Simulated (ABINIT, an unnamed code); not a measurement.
# WO3 (Pm-3m): Bethe-Salpeter spectra with ABINIT, part 3 of 3

Aim: the absorption spectrum of WO3 (Pm-3m) with electron-hole interaction, and what each part of the kernel does.

ABINIT 10.8.3 and the unnamed code; LDA and many-body steps on it, plane waves. Known limits of the many-body steps: not at the basis limit; no spin-orbit coupling; coarse k mesh; bindings not settled in the k mesh.

So far. Step 12 (Empty states on the mesh, 6×6×6 mesh, 32 bands): On this mesh the gap is 0.650 eV.

## (13) Denser, shifted k mesh (6×6×6)

This step: Bethe-Salpeter equation on LDA with a scissors shift, plane waves, norm-conserving pseudopotentials.

run.abi reads:

```
acell 3*1.0 Angstrom
rprim 
  3.806204750000 0.000000000000 0.000000000000
  0.000000000000 3.806204750000 0.000000000000
  0.000000000000 0.000000000000 3.806204750000
ntypat 2
znucl 74 8
natom 4
typat 1 2 2 2
xred 
  0.000000000000 0.000000000000 0.000000000000
  0.000000000000 0.000000000000 0.500000000000
  0.000000000000 0.500000000000 0.000000000000
  0.500000000000 0.000000000000 0.000000000000
pp_dirpath "pseudos"
pseudos "W.upf, O.upf"
ecut 36
ngkpt 6 6 6
nshiftk 1
shiftk 0.11 0.21 0.31
kptopt 3
chksymbreak 0
istwfk *1
occopt 1
irdwfk 1
optdriver 99
bs_calctype 1
mbpt_sciss 1.158 eV
bs_loband 8
nband 19
bs_exchange_term 1
bs_coulomb_term 21
bs_coupling 0
bs_algorithm 2
bs_freq_mesh 0 9 0.05 eV
zcut 0.15 eV
ecuteps 3
ecutwfn 18
inclvkb 2
mdf_epsinf 9.48
irdden 1
bs_haydock_niter 300
bs_haydock_tol -0.02 0
indata_prefix "in"
outdata_prefix "out"
tmpdata_prefix "tmp"
```

The run is started by

```bash
$ OMP_NUM_THREADS=1 mpirun -n 4 abinit run.abi > log
```

Numbers of over 12 decimals in the logs are rounded to 6 here.

The log of the run:

```text
.Version 10.8.3 of ABINIT. v10.8.2 released Aug 2026.

 Symmetries : space group Pm -3 m (#221); Bravais cP (primitive cubic)
[... echo of the input left out ...]
== DATASET  1 ==================================================================
-   mpi_nproc: 4, omp_nthreads: 1 (-1 if OMP is not activated)

--- !DatasetInfo
iteration_state: {dtset: 1, }
dimensions: {natom: 4, nkpt: 216, mband: 19, nsppol: 1, nspinor: 1, nspden: 1, mpw: 1375, }
cutoff_energies: {ecut:  18.0, pawecutdg:  -1.0, }
[...]
0.0500   7.9619   0.0167   5.9026   0.0049   6.4373   0.0067
   0.1000   7.9701   0.0336   5.9051   0.0098   6.4406   0.0133
[...]
0.4000   8.1399   0.1437   5.9542   0.0401   6.5076   0.0549
   0.4500   8.1901   0.1649   5.9683   0.0454   6.5270   0.0623

== END DATASET(S) ==============================================================
================================================================================

 -outvars: echo values of variables after computation  --------
           etotal      0.0000000000E+00
            nband          19
             nkpt         216
          spgroup         221
 [... the other variables as echoed above ...]

 Calculation completed.
```

This step gave:

```
direct gap of the transition levels : 2.907 eV
transitions in the window           : 5832
Coulomb term of one mesh cell       : 0.1889 eV
```

The ε₂ has structure finer than the step of the table below, so its rows give means over 0.5 eV, whole bins alone (the curve runs from 0 to 9 eV). Peaks (eV: height): BSE 2.80: 15.8, 3.85: 9.53, 5.50: 7.50; no electron-hole interaction 3.05: 14.1, 4.10: 9.09, 6.00: 7.52; Kohn-Sham, no shift 1.90: 14.0, 2.95: 9.08, 4.85: 7.51.

Mean over the three Cartesian directions of q; broadening 0.15 eV; transition window only. Limits: finite bands, cutoff and mesh; no spin-orbit coupling; exciton not shown settled in the k mesh. Table of ε₂ by photon energy; means over each step:

| photon energy (eV) | BSE | no electron-hole interaction | Kohn-Sham, no shift |
| --- | --- | --- | --- |
| 0.5 | 0.0709 | 0.0515 | 0.194 |
| 1.0 | 0.168 | 0.118 | 0.611 |
| 1.5 | 0.352 | 0.229 | 3.60 |
| 2.0 | 0.913 | 0.493 | 10.3 |
| 2.5 | 6.12 | 1.78 | 6.12 |
| 3.0 | 10.7 | 10.4 | 8.32 |
| 3.5 | 7.36 | 5.86 | 8.14 |
| 4.0 | 8.69 | 8.25 | 6.16 |
| 4.5 | 8.35 | 7.99 | 6.91 |
| 5.0 | 6.18 | 7.03 | 7.15 |
| 5.5 | 7.20 | 6.33 | 3.79 |
| 6.0 | 4.83 | 7.37 | 1.43 |
| 6.5 | 1.80 | 5.13 | 0.543 |
| 7.0 | 0.748 | 1.91 | 0.285 |
| 7.5 | 0.338 | 0.736 | 0.172 |
| 8.0 | 0.206 | 0.337 | 0.111 |
| 8.5 | 0.129 | 0.208 | 0.0791 |

## (14) Screening cutoff above the file's

Changes to run.abi since step 13:

```diff
@@ -17,6 +17,6 @@
 ecut 36
-ngkpt 6 6 6
+ngkpt 4 4 4
 nshiftk 1
-shiftk 0.11 0.21 0.31
-kptopt 3
+shiftk 0 0 0
+kptopt 1
 chksymbreak 0
@@ -28,17 +28,14 @@
 mbpt_sciss 1.158 eV
-bs_loband 8
+bs_loband 14
 nband 19
 bs_exchange_term 1
-bs_coulomb_term 21
+bs_coulomb_term 11
 bs_coupling 0
-bs_algorithm 2
-bs_freq_mesh 0 9 0.05 eV
+bs_algorithm 1
+bs_freq_mesh 0 6 0.05 eV
 zcut 0.15 eV
-ecuteps 3
+ecuteps 10.8
 ecutwfn 18
 inclvkb 2
-mdf_epsinf 9.48
-irdden 1
-bs_haydock_niter 300
-bs_haydock_tol -0.02 0
+irdscr 1
 indata_prefix "in"
```

The log of the run:

```text
.Version 10.8.3 of ABINIT. v10.8.2 released Aug 2026.

 Symmetries : space group Pm -3 m (#221); Bravais cP (primitive cubic)
[... echo of the input left out ...]
== DATASET  1 ==================================================================
-   mpi_nproc: 4, omp_nthreads: 1 (-1 if OMP is not activated)

--- !DatasetInfo
iteration_state: {dtset: 1, }
dimensions: {natom: 4, nkpt: 10, mband: 19, nsppol: 1, nspinor: 1, nspden: 1, mpw: 1376, }
cutoff_energies: {ecut:  18.0, pawecutdg:  -1.0, }
electrons: {nelect:   3.20000000E+01, charge:   0.00000000E+00, occopt:   1.00000000E+00, tsmear:   1.00000000E-02, }

 Exciton: Calculation of dielectric properties by solving the Bethe-Salpeter equation
 in frequency domain and reciprocal space on a transitions basis set.
 Based on a program developed by L. Reining, V. Olevano, F. Sottile,
 S. Albrecht, and G. Onida. Incorporated in ABINIT by M. Giantomassi.

.Using double precision arithmetic ; gwpc =  8

[... cell and pseudopotentials left out ...]
--------------------------------------------------------------------------------

 ==== K-mesh for the wavefunctions ====
 Number of points in the irreducible wedge :    10
[... list of points left out ...]
 Together with 48 symmetry operations and time-reversal symmetry
 yields    64 points in the full Brillouin Zone.

 ==== Q-mesh for the screening function ====
 Number of points in the irreducible wedge :    10
[... list of points left out ...]
 Together with 48 symmetry operations and time-reversal symmetry
 yields    64 points in the full Brillouin Zone.

 vcoul_init : cutoff-mode = AUXILIARY_FUNCTION
 q-points for optical limit:   1
     1)      0.000010    0.000020    0.000030
 setmesh: FFT mesh size selected  =    20x   20x   20
[...]
average of density, n =  0.085910
 r_s =    1.4059
 omega_plasma =   28.2734 [eV]

. Writing resonant excitonic Hamiltonian on file out_BSR; file size=   0.00 [Gb].
 Direct diagonalization of the resonant excitonic Hamiltonian, Matrix size= 576
. Using LAPACK sequential version.
 Excitonic eigenvalues in eV up to n=   32
   2.48224   2.48229   2.48235   2.50392   2.50397   2.50399   2.59230   2.59230
   2.59310   2.64205   2.64206   2.64211   2.64358   2.64364   2.64364   2.68129
   2.68129   2.68129   2.68131   2.68131   2.68131   2.72961   2.72961   2.72962
   2.72964   2.72965   2.72965   2.82436   2.82449   2.82983   2.91922   2.91922

 First excitonic eigenvalue=    2.48 [eV]
 Last  excitonic eigenvalue=    8.37 [eV]

 GW  direct gap       2.76  0.00 [eV]
 EXC direct gap       2.48  0.00 [eV]
 EXC binding energy   0.28  0.00 [eV]

 Excitonic eigenvalues up to the GW energy gap [eV]
  1 (  2.48  0.00)
  2 (  2.48  0.00)
  3 (  2.48  0.00)
[...]
26 (  2.73  0.00)
 27 (  2.73  0.00)

 Macroscopic dielectric function:
 omega [eV] <KS_RPA_nlf>  <GW_RPA_nlf>  <BSE>
   0.0000  12.8086   0.0000   8.4657   0.0000   9.4622   0.0000
   0.0500  12.8172   0.0530   8.4675   0.0115   9.4650   0.0166
   0.1000  12.8429   0.1066   8.4732   0.0229   9.4732   0.0333
[...]
0.4000  13.3858   0.4746   8.5887   0.0951   9.6413   0.1395
   0.4500  13.5499   0.5510   8.6222   0.1081   9.6903   0.1590

 Writing KS-RPA macroscopic dielectric function without local fields to file: out_RPA_NLF_MDF
 Writing GW-RPA macroscopic dielectric function without local fields to file: out_GW_NLF_MDF
 Writing EXC Macroscopic dielectric function to file: out_EXC_MDF

== END DATASET(S) ==============================================================
================================================================================

 -outvars: echo values of variables after computation  --------
           etotal      0.0000000000E+00
            nband          19
             nkpt          10
          spgroup         221
 [... the other variables as echoed above ...]

 Calculation completed.
```

The run ended normally, though the input holds a fault or crude settings.

The fault put into this input: screening cutoff above the file's.

## (15) The runs together

| run | mesh | transitions | broadening (eV) | direct gap (eV) | lowest state (eV) | binding (eV) | mesh cell's term (eV) | tallest peak (eV) | height |
| --- | --- | --- | --- | --- | --- | --- | --- | --- | --- |
| excitons | 4×4×4 | 1728 | 0.15 | 2.760 | 2.463 | 0.297 | 0.162 | 2.50 | 61.9 |
| triplet (no exchange term) | 4×4×4 | 1152 | 0.15 | 2.760 | 2.450 | 0.310 | 0.162 | - | - |
| beyond Tamm-Dancoff | 4×4×4 | 1152 | 0.15 | 2.760 | 2.460 | 0.300 | 0.162 | 2.50 | 60.9 |
| model screening | 4×4×4 | 1728 | 0.15 | 2.760 | - | - | 0.283 | 2.45 | 59.1 |
| shifted k mesh (4×4×4) | 4×4×4 | 1728 | 0.15 | 3.049 | - | - | 0.283 | 2.95 | 18.1 |
| denser, shifted k mesh (6×6×6) | 6×6×6 | 5832 | 0.15 | 2.907 | - | - | 0.189 | 2.80 | 15.8 |

## (16) Outcome

```json
{"excitons": "lowest state 2.463 eV (not settled in the k mesh)", "triplet (no exchange term)": "lowest state 2.450 eV (not settled in the k mesh)", "beyond Tamm-Dancoff": "lowest state 2.460 eV (not settled in the k mesh)", "model screening": "tallest peak 2.5 eV", "shifted k mesh (4×4×4)": "tallest peak 3.0 eV", "denser, shifted k mesh (6×6×6)": "tallest peak 2.8 eV"}
```

In words: On the 4×4×4 mesh the lowest exciton lies at 2.463 eV, 0.297 eV below the direct gap; one cell of the mesh carries a screened Coulomb term of 0.16 eV, so this binding is not shown settled. That state is dark or weak; the first strong one lies at 2.490 eV. Bindings below are those of the lowest state. Triplet (no exchange term), against «excitons (4×4×4)»: the lowest state moves by −0.013 eV (keys changed: bs_loband, bs_exchange_term and bs_freq_mesh). Triplets are dark. Beyond Tamm-Dancoff, against «excitons (4×4×4)»: the lowest state stays within 0.01 eV (keys changed: bs_loband, bs_coupling and bs_freq_mesh). Model screening, against «excitons (4×4×4)»: the tallest peak goes from 2.50 eV to 2.45 eV (keys changed: bs_coulomb_term, bs_algorithm, irdscr, mdf_epsinf, irdden, bs_haydock_niter and bs_haydock_tol). Shifted k mesh (4×4×4), against «model screening (4×4×4)»: the tallest peak goes from 2.45 eV to 2.95 eV (keys changed: shiftk, kptopt and ecuteps). Denser, shifted k mesh (6×6×6), against «shifted k mesh (4×4×4)»: the tallest peak goes from 2.95 eV to 2.80 eV (keys changed: ngkpt). For «beyond Tamm-Dancoff» the program prints the energy to 0.01 eV alone, so further digits and smaller shifts mean nothing. A rigid shift treats all transitions alike. In the G0W0 table the openings from the upper filled bands to the empty bands at the same k run from +1.22 to +1.44 eV (median +1.33), where the shift is +1.16 eV, so peaks stand off by such differences. Lines within a few meV of each other can be one level split by numerical noise, or distinct levels. Screening is static and electronic alone, and only transitions inside the band window count. The 4×4×4 mesh is coarse for this cell, which bears on the long-range parts of exchange and screening. The many-body steps are scalar-relativistic: spin-orbit coupling is not in them.

[Paths, hosts, dates, memory and timing lines, banners, echoed tables and standing remarks are left out of the program output.]

[Logs are printed without paths, hosts, clocks, repeated set-up lines and the standing remarks that a program may print on its own settings, such as how far it seeks lower states.]

[Runs of the session that timed out or met a known fault of the program may be left out.]

[Hosts, paths, dates, database ids (printed as entryN), source tags and the programs' standing remarks are cut or masked in the printed files.]

[G0W0 gaps are taken among the corrected bands and points alone; a level outside them can change the order at an edge.]

[Where the unnamed code stands beside ABINIT at settings called matched, ABINIT's density can come from a denser mesh and the files from another edition; pairs whose starting gaps differed by over 0.03 eV were left out, so agreement reads better than it is.]
